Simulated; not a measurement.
# AlN (F-43m): V_Al, q = +1, part 2 of 2

One charge state (+1) of a vacancy in AlN (F-43m), run in a cell of 54 host atoms with 1 Al taken out.

Plane-wave PAW DFT, r2SCAN; relaxation and single points of a defect supercell at fixed charge in a uniform background.

So far: The structure; Relaxation, r2SCAN.

## (3) Single point

Level of this step: plane-wave PAW DFT, r2SCAN; single point of a charged defect supercell on the structure relaxed with r2SCAN; PAW set soft_1.

Defect states can disperse in a cell of this size, so the energy is taken again at a 2×2×2 shifted mesh, on the relaxed structure. This run also reports how far each state near the gap is spread.

The sampling is now a 2×2×2 shifted mesh.

Input file qp1.point/input.yaml:

```yaml
crystal:
  checkpoint: "../qp1.relax_smeared.run"
  host: checkpoint
total_charge: 1
basis:
  ecutwfc: 500
  xc_grid: 2
hamiltonian:
  xc: r2scan
  pseudopotentials: { kind: paw, paw: { folder: soft_1 } }
kpoints:
  mp_grid: { grid: [2, 2, 2], shift: [0.5, 0.5, 0.5] }
scf:
  occupations: { method: fermi_dirac, width: 0.01 }
  max_iter: 100
output:
  forces: true
  eigenvalues: true
  charged_corrections:
    epsilon: 4.64
    static_epsilon: 8.51
    defect_position: [0.333333, 0.666667, 0.666667]
  eigenstates: { localisation: true }
  populations: true
  band_densities: [{ bands: [v1, v1] }, { bands: [c1, c1] }]
  write_density: true
  write_potential: true
  volumetric_format: npy
  elf: true
checkpoint:
  read: "../qp1.relax_smeared.run"
  write: "../qp1.point.run"
  compress: false
  write_wavefunctions: false
  write_every: 100000
```

Command:

```sh
$ dft run input.yaml --threads 8 --pin off --max-ram 15073MiB --backend cpu --events-out ev --progress --plain --runs-dir out
```

Numbers of over 12 decimals in the logs are rounded to 6 here.

Output:

```text
[...]
crystal.checkpoint: the structure is that of <dir>, a `relax` run, at its step 17: its result, under r2scan at a charge of 1 e; 53 atoms read, 0 with a starting moment; crystal.structure_sha256 for this input is
[...]
Crystal: 53 atoms, lattice volume = 615.317 Å³
Basis set: ecut = 500 eV, 15593 PW (Γ), exchange–correlation on 144×144×144 points (8 copies of the dense FFT grid, shifted against one another)
Bands: 159, of which v1, the nominal top of the filled ones, is band 106 counted from 1 (105 counted from 0)
Symmetry: 1 space group operations
[...]
k-points: 4 of 8 (time reversal used)
[...]
Stability of the state it starts from, as read at its close in the unpolarized treatment: not read negative (Ritz values of 1 − χ₀K, real part plus size of imaginary part, from 1.0 to 1.1, by its mixing steps under no symmetry)
[...]
SCF iter  13: F=-24520.889670 eV  HF=-24520.889670 eV  |F-HF|=3.86e-9  |Δ(HF+E_count)|=   4.35e-8  Δρ=1.95e-6  dr2=2.76e-8  dr2_τ=2.23e-9  ethr=4.72e-11  ⟨swp⟩=19.2  Hψ=5328  notcnv=0
SCF 1 converged in 13 iterations: F = -24520.889670 eV  dr2 = 2.76e-8
[...]
SCF converged after 13 iterations
Free energy (F): -24520.889670 eV
[...]
Internal energy: -24520.889603 eV  (E = F + TS)
E sigma→0 (E₀):  -24520.889637 eV
Entropy (-TS):   -0.000067 eV (-0.001 meV/atom)
Fermi energy:    5.975994 eV
[...]
--- Forces (eV/Å), atoms counted from 1 ---
  atom   1  Al     0.04140022     0.03264986     0.03148605
  atom   2  N     -0.05531617    -0.04354851    -0.04047166
  [... 15 atoms left out ...]
  atom  18  N      0.11271479     0.23608595     0.24062767
  [... 4 atoms left out ...]
  atom  23  Al     0.02572559    -0.19436127    -0.01472257
  [... 1 atom left out ...]
  atom  25  Al    -0.13409085     0.03478797    -0.02172701
  [... 4 atoms left out ...]
  atom  30  N     -0.07480266    -0.09777609    -0.02691799
  atom  31  Al     0.03399699    -0.01132005    -0.19469776
  [... 2 atoms left out ...]
  atom  34  N     -0.05610682    -0.00989128    -0.09492526
  atom  35  N      0.20770428    -0.15732568    -0.13951811
  [... 10 atoms left out ...]
  atom  46  Al     0.01895157    -0.00345862    -0.06418213
  [... 3 atoms left out ...]
  atom  50  Al     0.01640856    -0.07584566     0.00619051
  [... 1 atom left out ...]
  atom  52  Al    -0.05683335     0.19445097     0.20046934
  [... 1 atom left out ...]
  max |Σ_I F_I| component: 1.57e-2 eV/Å
--- Charged-cell corrections in eV (Makov–Payne, q = +1.000 e, ε = 4.640 of the electrons, 8.510 with the ions) ---
[...]
E_corr1          = +0.526919  (monopole, q²α_M/2εL)
  F Makov-Payne    = n/a  (the rows are of the electrons' constant alone; dft place-levels tells what screens the charge)
[...]
--- Band table (eV) ---
[...]
[... further k-points left out ...]
--- Löwdin populations: 53 sites ---
  site symbol       q [e]
     0     Al      1.9070
     1      N      6.0049
  [... 15 atoms left out ...]
    17      N      5.7546
  [... 4 atoms left out ...]
    22     Al      1.8967
  [... 1 atom left out ...]
    24     Al      1.8996
  [... 4 atoms left out ...]
    29      N      5.7633
    30     Al      1.8967
  [... 2 atoms left out ...]
    33      N      5.7626
    34      N      5.7894
  [... 10 atoms left out ...]
    45     Al      1.8995
  [... 3 atoms left out ...]
    49     Al      1.8994
  [... 1 atom left out ...]
    51     Al      1.8981
  [... 1 atom left out ...]
  spilling = 0.007760 (of n_electrons = 212.000000)
--- Band densities, each state counted as filled ---
  window                                       electrons  max residual (eV)  cut levels
  bands: [v1, v1]                               2.000000             2.8e-9           0
  bands: [c1, c1]                               2.000000             9.3e-5           0
```

Elapsed: 14 s, on 8 threads of Intel Xeon 6975P-C (Granite Rapids), shared host; peak memory 2.8 GiB.

Under r2SCAN at a 2×2×2 shifted mesh the largest force component on this structure is 0.24 eV/Å, so it isn't at rest in these settings.

States next to the filling edge at the first k-point, on the run's own zero (eigenstates.tsv). The participation number counts the atoms that a state is spread over, of 53; bands count from 0.

| spin | band | energy (eV) | occupation | participation | largest share on | share |
| --- | --- | --- | --- | --- | --- | --- |
| both | 100 | 5.080 | 2.00 | 24.3 | N41 | 0.09 |
| both | 101 | 5.108 | 2.00 | 31.2 | N39 | 0.05 |
| both | 102 | 5.117 | 2.00 | 29.2 | N53 | 0.07 |
| both | 103 | 5.296 | 2.00 | 26.4 | N37 | 0.06 |
| both | 104 | 5.305 | 2.00 | 26.4 | N10 | 0.06 |
| both | 105 | 5.904 | 2.00 | 3.7 | N35 | 0.50 |
| both | 106 | 6.117 | 0.00 | 4.5 | N18 | 0.42 |
| both | 107 | 6.120 | 0.00 | 4.4 | N34 | 0.37 |
| both | 108 | 10.119 | 0.00 | 52.1 | N10 | 0.03 |
| both | 109 | 10.515 | 0.00 | 48.4 | Al9 | 0.03 |
| both | 110 | 10.612 | 0.00 | 46.5 | Al9 | 0.04 |

Under r2SCAN at the first k-point of a 2×2×2 shifted mesh, the highest filled state is spread over 4 of 53 atoms, and the lowest empty one, 0.21 eV above it, is spread over 5 of 53 atoms.

Valence electrons by atom (Löwdin), nearest atoms first, with the excess over far atoms of the same element, which can also hold differences between inequivalent host sites (the log counts sites from 0):

| atom | distance from the centre (Å) | electrons | excess |
| --- | --- | --- | --- |
| N30 | 2.29 | 5.763 | -0.220 |
| N34 | 2.30 | 5.763 | -0.220 |
| N35 | 2.30 | 5.789 | -0.194 |
| N18 | 2.36 | 5.755 | -0.228 |
| Al52 | 3.20 | 1.898 | -0.004 |
| Al25 | 3.20 | 1.900 | -0.003 |
| Al31 | 3.20 | 1.897 | -0.005 |
| Al23 | 3.20 | 1.897 | -0.006 |

Smooth density of the highest filled band in the ac plane at fractional y = 0.667, through the centre, with atoms of Al within 0.45 Å of it.

Ten steps, logarithmic in the rise over the least value, from '_' (0.00 × 1e-2 Å⁻³) to '@' (4.55 × 1e-2 Å⁻³), each cell a mean:
```
__....______......____::::----::..______..::::----::..
..::----::....--==--..------......::..__........::----
----++++==------++++++--==++==::..----..::--::..::==++
====####**++====++######==****==::--++==::====--::==++
++++%%%%%%**++==++##%%@@%%++++++----++**++++**++----++
--++%%@@%%##**++++**%%@@@@%%++==----++##**==****++----
..--**%%%%##**++++++**##%%%%##==::..--****====**++--..
__::==**##****++++++++**######++--____--++==::--==--..
____::==++++++++++++++++++++++++==::____::--....::::..
______..--====++++****++++====----..______....____..__
__..::..__::--==++**####**++==--..__......____________
__..::--..__::==++##%%%%%%##++--..__..::::..__________
....::----..__::==**%%@@@@%%**++::__..----::__________
..::..::--::....--==**%%%%%%**++--....----::__....____
..::::..__....__..::::======----::..__..::::__....____
____....____________..--++++==--..______....____..____
________________......::==++++++--..__....____________
______________..::====--::--====--::--==--::________..
........________::==++++==::....::--++++++--..________
__......________..::==****==::....--++****==..________
__........____..::----==++++==::..::==++++--::::::..__
..::----::..____::==++**++--::::....::::::==++++==::__
__..------::..____--++****++::..________::==****++--__
____..::::....______--++++++==::..______::--++++==--__
```
Columns run along a (9.5 Å), rows up along c (9.5 Å). Atoms in or near the plane, at fractional coordinates: Al at (0.00, 0.00), Al at (0.00, 0.33), Al at (0.00, 0.66), Al at (0.33, 0.00), Al at (0.33, 0.33), Al at (0.67, 0.00), Al at (0.67, 0.33), Al at (0.67, 0.66).

Smooth density of the lowest empty band in the ac plane at fractional y = 0.667, through the centre, with atoms of Al within 0.45 Å of it.

Values in units of 1e-2 Å⁻³, 13 rows by 16 columns, each cell a mean:
```
0.0 0.1 0.1 0.0 0.1 0.1 0.1 0.2 0.1 0.1 0.1 0.0 0.1 0.1 0.1 0.1
0.2 0.9 0.6 0.1 0.3 1.0 0.9 0.6 0.7 0.1 0.2 0.2 0.2 0.2 0.1 0.6
0.4 3.1 2.9 0.6 0.2 1.1 4.4 3.7 0.8 0.5 0.3 1.2 0.5 1.1 0.4 0.4
0.1 1.6 2.9 1.1 0.1 0.2 1.7 4.5 2.0 0.2 0.1 0.8 0.8 0.6 0.8 0.1
0.0 0.3 0.7 0.5 0.2 0.0 0.2 0.7 1.0 0.5 0.1 0.1 0.2 0.1 0.2 0.1
0.0 0.0 0.1 0.1 0.1 0.3 0.4 0.2 0.1 0.1 0.0 0.1 0.0 0.0 0.0 0.0
0.0 0.1 0.0 0.0 0.1 0.4 1.3 1.3 0.4 0.1 0.0 0.1 0.1 0.0 0.0 0.0
0.0 0.0 0.1 0.0 0.0 0.1 0.4 0.7 0.4 0.1 0.0 0.0 0.1 0.0 0.0 0.0
0.0 0.0 0.0 0.0 0.0 0.0 0.1 0.4 0.5 0.2 0.0 0.0 0.0 0.0 0.0 0.0
0.0 0.0 0.0 0.0 0.0 0.2 0.3 0.2 0.2 0.1 0.1 0.3 0.1 0.0 0.0 0.0
0.0 0.0 0.0 0.0 0.0 0.1 0.5 0.7 0.2 0.0 0.2 0.6 0.3 0.0 0.0 0.0
0.1 0.1 0.1 0.1 0.0 0.3 0.7 0.5 0.2 0.1 0.1 0.2 0.2 0.7 0.3 0.0
0.0 0.0 0.1 0.1 0.0 0.1 0.6 0.9 0.4 0.1 0.0 0.0 0.3 0.8 0.5 0.1
```
Columns run along a (9.5 Å), rows up along c (9.5 Å). Atoms in or near the plane, at fractional coordinates: Al at (0.00, 0.00), Al at (0.00, 0.33), Al at (0.00, 0.66), Al at (0.33, 0.00), Al at (0.33, 0.33), Al at (0.67, 0.00), Al at (0.67, 0.33), Al at (0.67, 0.66).

Valence density in the ac plane at fractional y = 0.667, through the centre, with atoms of Al within 0.45 Å of it. It is the smooth field of the valence electrons, not physical close to the nuclei.

Ten even steps from '0' (0.0 e/Å³) to '9' (1.2 e/Å³), each cell a mean:
```
000111110000111100000111110
111000000111100001111000011
332100000123310001233100012
454200000124531001245421012
465310000014664211258842112
355310000001465311247974211
123210000000123310124554210
001100000000001110001222200
000000000000000000000111100
111000000000000001111100001
233200000000000001233210001
256421000001000001246421001
258852100112221001258852101
247974210124543100247984211
124664210024564210024664210
002222210012343210002232210
000111110001111110000111110
111100001111100001111100001
233210001233210001233210001
245421001245421001245421001
258852101258852101258852101
247984211247974211247974211
024664210024554210124554210
002232210001222210001222210
```
Columns run along a (9.5 Å), rows up along c (9.5 Å). Atoms in or near the plane, at fractional coordinates: Al at (0.00, 0.00), Al at (0.00, 0.33), Al at (0.00, 0.66), Al at (0.33, 0.00), Al at (0.33, 0.33), Al at (0.67, 0.00), Al at (0.67, 0.33), Al at (0.67, 0.66).

From the caveats of place-levels on the r2SCAN run of this state at a 2×2×2 shifted mesh, each cut to its opening words:

- charge +1: it parts from the run at its places by a charge that spreads by about 1.6 Å along one vector (1.4 Å or more is wide), by its potential at epsilon 4.64, taken [...]
- charge +1: its alignment with the host at atomic sites is doubtful: the mean over the far sites moves by -0.2223 eV from their farther parts to their nearer, more than [...]
- charge +1: the host's ions (past the first shell or, of a walk that freed a part, those that it held) aren't shown at rest: they stand up to 0.067 Å off their sites, 0.97 [...]

## (4) Outcome

```yaml
charge: +1
total_moment: none, the run has no spin polarisation
energy_over_the_lowest_state_of_this_charge_uncorrected: 1.40 eV
energy_gained_in_the_first_finished_relaxation_of_this_state_as_set_up: 3.35 eV, from the randomly displaced start
largest_displacement_from_the_ideal_sites: 0.41 Å
atoms_nearest_to_the_centre: N 2.29, N 2.30, N 2.30, N 2.36, Al 3.20, Al 3.20, Al 3.20, Al 3.20, Al 3.20, Al 3.21, Al 3.21, Al 3.21, Al 3.21, Al 3.21 Å
correction_by_place_levels_image_charge_and_alignment_r2scan: -0.20 eV
highest_filled_state_at_the_first_k_point: spread over 4 of 53 atoms
lowest_empty_state_at_the_first_k_point: 0.21 eV above it, spread over 5 of 53 atoms
```

**Reading.** At charge +1 the cell relaxes by 3.35 eV from its start (a figure that depends in part on that start) in its first finished relaxation; after the last one (r2SCAN) atoms stand up to 0.41 Å from the ideal sites; at the first k-point the highest filled state is spread over 4 of 53 atoms and the lowest empty one lies 0.21 eV above it. place-levels (r2SCAN) holds charge +1 at 2 μB (lowest) and 0 μB (1.28 eV over the lowest), and puts (+1/0) at 0.67 eV above the valence top, with a gap of 3.84 eV. Another run of this charge, with another spin or start, lies 1.40 eV lower under r2SCAN at a 2×2×2 shifted mesh, so this is not the ground state. The energy fell by 3.346 eV from the randomly displaced start; against the sites as typed, N18 ends farthest off, by 0.41 Å, once the mean shift is taken out. Fixed occupations did not converge here, and a width of 0.01 eV did. Limits: r2SCAN makes the gap too small and tends to spread out bound carriers; force components of up to 0.24 eV/Å remain in a run at the final settings.

[Logs are printed without paths, hosts, clocks, repeated set-up lines and the standing remarks that a program may print on its own settings, such as how far it seeks lower states.]

[Hosts, paths, dates, database ids (printed as entryN), source tags and the programs' standing remarks are cut or masked in the printed files.]

[A defect's name tells the site on which it was built; relaxed atoms can leave that site.]

[For some hosts the program warned that the k-mesh of the response run may be too coarse for force constants and the static dielectric constant; such warnings are not shown here.]
